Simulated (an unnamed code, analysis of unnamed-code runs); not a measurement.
# Reproducing a measured charge-transition level: substitutional N in diamond, part 2 of 2

How near does this set-up come to the measured charge-transition level? Subject: substitutional N in diamond. Set-up: LDA, 64-site cell, LDA lattice, 420 eV, k: the single point 1/4 1/4 1/4 then 2x2x2 shifted 0.5 0.5 0.5, started with the impurity moved along one bond. The model is a cell of 64 host atoms with 1 C taken out and 1 N put in. The level is the Fermi energy at which two charge states have equal formation energy, after a correction for the images of the charge. A local or semilocal functional is the cheapest first rung.

unnamed code; LDA, 64-site cell, LDA lattice, 420 eV, k: the single point 1/4 1/4 1/4 then 2x2x2 shifted 0.5 0.5 0.5, started with the impurity moved along one bond.

So far: The starting structure; Relaxation, charge +1.

## (3) Single point, charge +1

The relaxed structure is kept, and the final numbers are taken at the final level and k-points.

This step: plane-wave PAW DFT, LDA; single point of a defect supercell.

point0/input.yaml reads:

```yaml
crystal:
  lattice:
    - [7.06346963, 0.0, 0.0]
    - [0.0, 7.06346963, 0.0]
    - [0.0, 0.0, 7.06346963]
  atoms:
    - { symbol: C, position: [0.000604112, 0.000211279, 0.249737574] }
    - { symbol: C, position: [0.000601779, 0.249700442, 0.000236934] }
    - { symbol: C, position: [0.250102584, 0.000207226, 0.000245016] }
    - { symbol: C, position: [0.249700041, 0.249294783, 0.249338562] }
    - { symbol: C, position: [0.125986229, 0.125599332, 0.376346597] }
    - { symbol: C, position: [0.125997926, 0.376312169, 0.125638948] }
    - { symbol: C, position: [0.376707437, 0.125602154, 0.125632251] }
    - { symbol: "N", position: [0.375631909, 0.375219109, 0.375269807] }
    - { symbol: C, position: [0.000493401, 9.3143e-05, 0.750291832] }
    - { symbol: C, position: [0.000335441, 0.250211249, 0.500207282] }
    - { symbol: C, position: [0.250608306, -4.7888e-05, 0.500197332] }
    - { symbol: C, position: [0.250603196, 0.250209303, 0.750543705] }
    - { symbol: C, position: [0.125702639, 0.125304158, 0.875430022] }
    - { symbol: C, position: [0.126148423, 0.374576377, 0.62523658] }
    - { symbol: C, position: [0.374973755, 0.125753854, 0.625242457] }
    - { symbol: C, position: [0.375875242, 0.375478438, 0.875501906] }
    - { symbol: C, position: [0.000332133, 0.500162764, 0.250245423] }
    - { symbol: C, position: [0.00047672, 0.750259035, 0.00012417] }
    - { symbol: C, position: [0.250602571, 0.500161312, -2.2031e-05] }
    - { symbol: C, position: [0.250599888, 0.750494902, 0.250242852] }
    - { symbol: C, position: [0.126135175, 0.625198316, 0.374611741] }
    - { symbol: C, position: [0.125706256, 0.875397149, 0.125347258] }
    - { symbol: C, position: [0.374972254, 0.625198438, 0.125780306] }
    - { symbol: C, position: [0.375860163, 0.875460714, 0.375513065] }
    - { symbol: C, position: [0.0007941, 0.500596578, 0.750140694] }
    - { symbol: C, position: [0.000784977, 0.750104558, 0.500625294] }
    - { symbol: C, position: [0.250107066, 0.501039508, 0.501062538] }
    - { symbol: C, position: [0.250185405, 0.750098731, 0.75013182] }
    - { symbol: C, position: [0.125765357, 0.625550869, 0.875481682] }
    - { symbol: C, position: [0.125771832, 0.875442111, 0.62557752] }
    - { symbol: C, position: [0.376845769, 0.625289055, 0.625319157] }
[... 27 lines left out ...]
    - { symbol: C, position: [0.751026639, 0.500312988, 0.500356054] }
    - { symbol: C, position: [0.750749234, 0.750362658, 0.750401935] }
    - { symbol: C, position: [0.626033992, 0.625649383, 0.875620615] }
    - { symbol: C, position: [0.62602954, 0.875575703, 0.625680125] }
    - { symbol: C, position: [0.875964843, 0.625644227, 0.625684134] }
    - { symbol: C, position: [0.875836583, 0.875460274, 0.875487876] }
  host:
    repeats: [2, 2, 2]
    atoms:
      - { symbol: C, position: [0.0, 0.0, 0.5] }
      - { symbol: C, position: [0.0, 0.5, 0.0] }
      # ... 6 more atoms of the perfect host
total_charge: 1
basis:
  ecutwfc: 420
  xc_grid: 2
hamiltonian:
  xc: lda
kpoints:
  mp_grid: { grid: [2, 2, 2], shift: [0.5, 0.5, 0.5] }
scf:
  occupations: { method: fermi_dirac, width: 0.01 }
  max_iter: 120
output:
  forces: true
  charged_corrections:
    epsilon: 5.77
    static_epsilon: 5.77
    defect_position: [0.375, 0.375, 0.375]
  eigenvalues: true
checkpoint:
  write: "../point0.run"
  compress: false
  write_wavefunctions: true
  write_every: 100000
```

Command:

```bash
> dft run input.yaml --threads 2 --pin off --max-ram 3768MiB --backend cpu --events-out ev --progress --plain --runs-dir out
```

Numbers of over 12 decimals in the logs are rounded to 6 here.

Log:

```text
[...]
Warning: the atoms were moved onto the symmetric positions of the space group found under crystal.symmetry.tolerance 1.0e-5 (fractional; [...]
[...]
Crystal: 64 atoms, lattice volume = 352.415 Å³
Basis set: ecut = 420 eV, 6931 PW (Γ), exchange–correlation on 96×96×96 points (8 copies of the dense FFT grid, shifted against one another)
Bands: 192, of which v1, the nominal top of the filled ones, is band 128 counted from 1 (127 counted from 0)
Symmetry: 2 space group operations
[...]
k-points: 3 of 8 (time reversal used)
[...]
SCF iter   1: F=—  HF=-15695.810192 eV  |F-HF|=—  |Δ(HF+E_count)|=         —  Δρ=8.07e-3  dr2=1.36e-1  ethr=1.77e-3  ⟨swp⟩=5.0  Hψ=2303  notcnv=0  defer=136
[...]
SCF iter   7: F=-15695.767936 eV  HF=-15695.767936 eV  |F-HF|=1.07e-9  |Δ(HF+E_count)|=   1.61e-8  Δρ=2.60e-6  dr2=1.02e-8  ethr=3.91e-11  ⟨swp⟩=12.7  Hψ=3025  notcnv=0
[...]
atom   2  C      0.08558797     0.08937561     0.08558797
  [... 1 atom left out ...]
  atom   4  C      0.05522349     0.05769601     0.05522349
  atom   5  C     -0.05466859    -0.05663292    -0.07243576
  atom   6  C     -0.05744527    -0.07367183    -0.05744527
  atom   7  C     -0.07243576    -0.05663292    -0.05466859
  atom   8  N      0.02231736     0.02656113     0.02231736
  [... 5 atoms left out ...]
  atom  14  C     -0.06279242    -0.07310446    -0.06625621
  [... 6 atoms left out ...]
  atom  21  C     -0.05941341    -0.06657977    -0.07282099
  [... 5 atoms left out ...]
  atom  27  C      0.00257444     0.03177174     0.03529783
  [... 14 atoms left out ...]
  atom  42  C      0.03189736     0.00345728     0.03189736
  [... 6 atoms left out ...]
  atom  49  C      0.03529783     0.03177174     0.00257444
  [... 15 atoms left out ...]
  max |Σ_I F_I| component: 2.15e-7 eV/Å
--- Charged-cell corrections in eV (Makov–Payne, q = +1.000 e, ε = 5.770) ---
[...]
E_corr1          = +0.501225  (monopole, q²α_M/2εL)
[...]
--- Band table (eV) ---
[...]
[... further k-points left out ...]
[key lines of the parts left out:]
SCF converged after 7 iterations
Free energy (F): -15695.767936 eV
Fermi energy:    15.360140 eV
```

It took 8.2 s on 2 threads of Intel Xeon 6975P-C (Granite Rapids), shared host; peak memory 0.94 GiB; 16 s of CPU time.

Numbers from this step:

- free energy: -15695.7679 eV

The series, run alike:

```tsv
run	outcome	energy less the first (eV)	moment (μB)	time
single point, charge +1	converged	0.0000	0.00	8.2 s
single point, charge 0	converged	17.0624	1.00	14 s
```

## (4) Charge-transition levels

A charged cell feels its images and has its own zero of potential; this step corrects both and places the level between the host's band edges.

This step: place-levels on LDA runs: charge-transition levels with image-charge correction and potential alignment at the atomic sites.

levels.yaml reads:

```yaml
host:
  run: host.point.run
states: [point0.run, point1.run]
geometry_from:
  point0.run: relax0.run
  point1.run: relax1.run
  host.point.run: host.relax.run
```

Command:

```bash
> dft place-levels levels.yaml -- --threads 2 --pin off --max-ram 3768MiB
```

Log:

```text
(+1/0) 2.963 eV above the valence edge, 1.154 eV under the conduction edge
  edges by lda, gap 4.117 eV; the host is sampled to repeats of 19.98 Å
  the defect's cells are sampled to repeats of 19.98 Å, like sampling
  charge +1: -15695.3243 eV with its correction of +0.444 eV, at epsilon 5.77, aligned at sites: -0.0576 eV, mean over 35 atomic sites at or beyond 3.53 Å from the host's site at [0.3751, 0.3751, 0.3751] by the defect at [0.3750, 0.3750, 0.3750], with [...]
  charge 0: +0.000 eV for its dipole among its images, +0.006 omitted
  of states[0] (point0.run): how wide its charge is, is not read beside other atoms or cores, and a band state would take no correction. [...]
```

Elapsed: 0.12 s, on 2 threads.

Numbers from this step:

```
gap : 4.117 eV
```

## (5) Results

```json
{
  "static dielectric constant used": "5.8",
  "band gap of the host": "4.12 eV",
  "(plus 1/0) level below the conduction-band bottom": "1.15 eV",
  "time of the whole chain": "69 s on 2 threads"
}
```

In words: (+1/0) level below the conduction-band bottom: computed 1.15 eV, measured 1.7 eV; 0.55 eV shallower than the measurement. The level is counted in a gap of 4.12 eV, and the correction is screened by a dielectric constant of 5.8 from a linear-response run on the host (LDA). Levels hang on the band edges, which semilocal functionals place too close together. Limits: the periodic copies of the defect are only 7.1 Å apart.

[Logs are printed without paths, hosts, clocks, repeated set-up lines and the standing remarks that a program may print on its own settings, such as how far it seeks lower states.]

[Hosts, paths, dates, database ids (printed as entryN), source tags and the programs' standing remarks are cut or masked in the printed files.]

[For some hosts the program warned that the k-mesh of the response run may be too coarse for force constants and the static dielectric constant; such warnings are not shown here.]
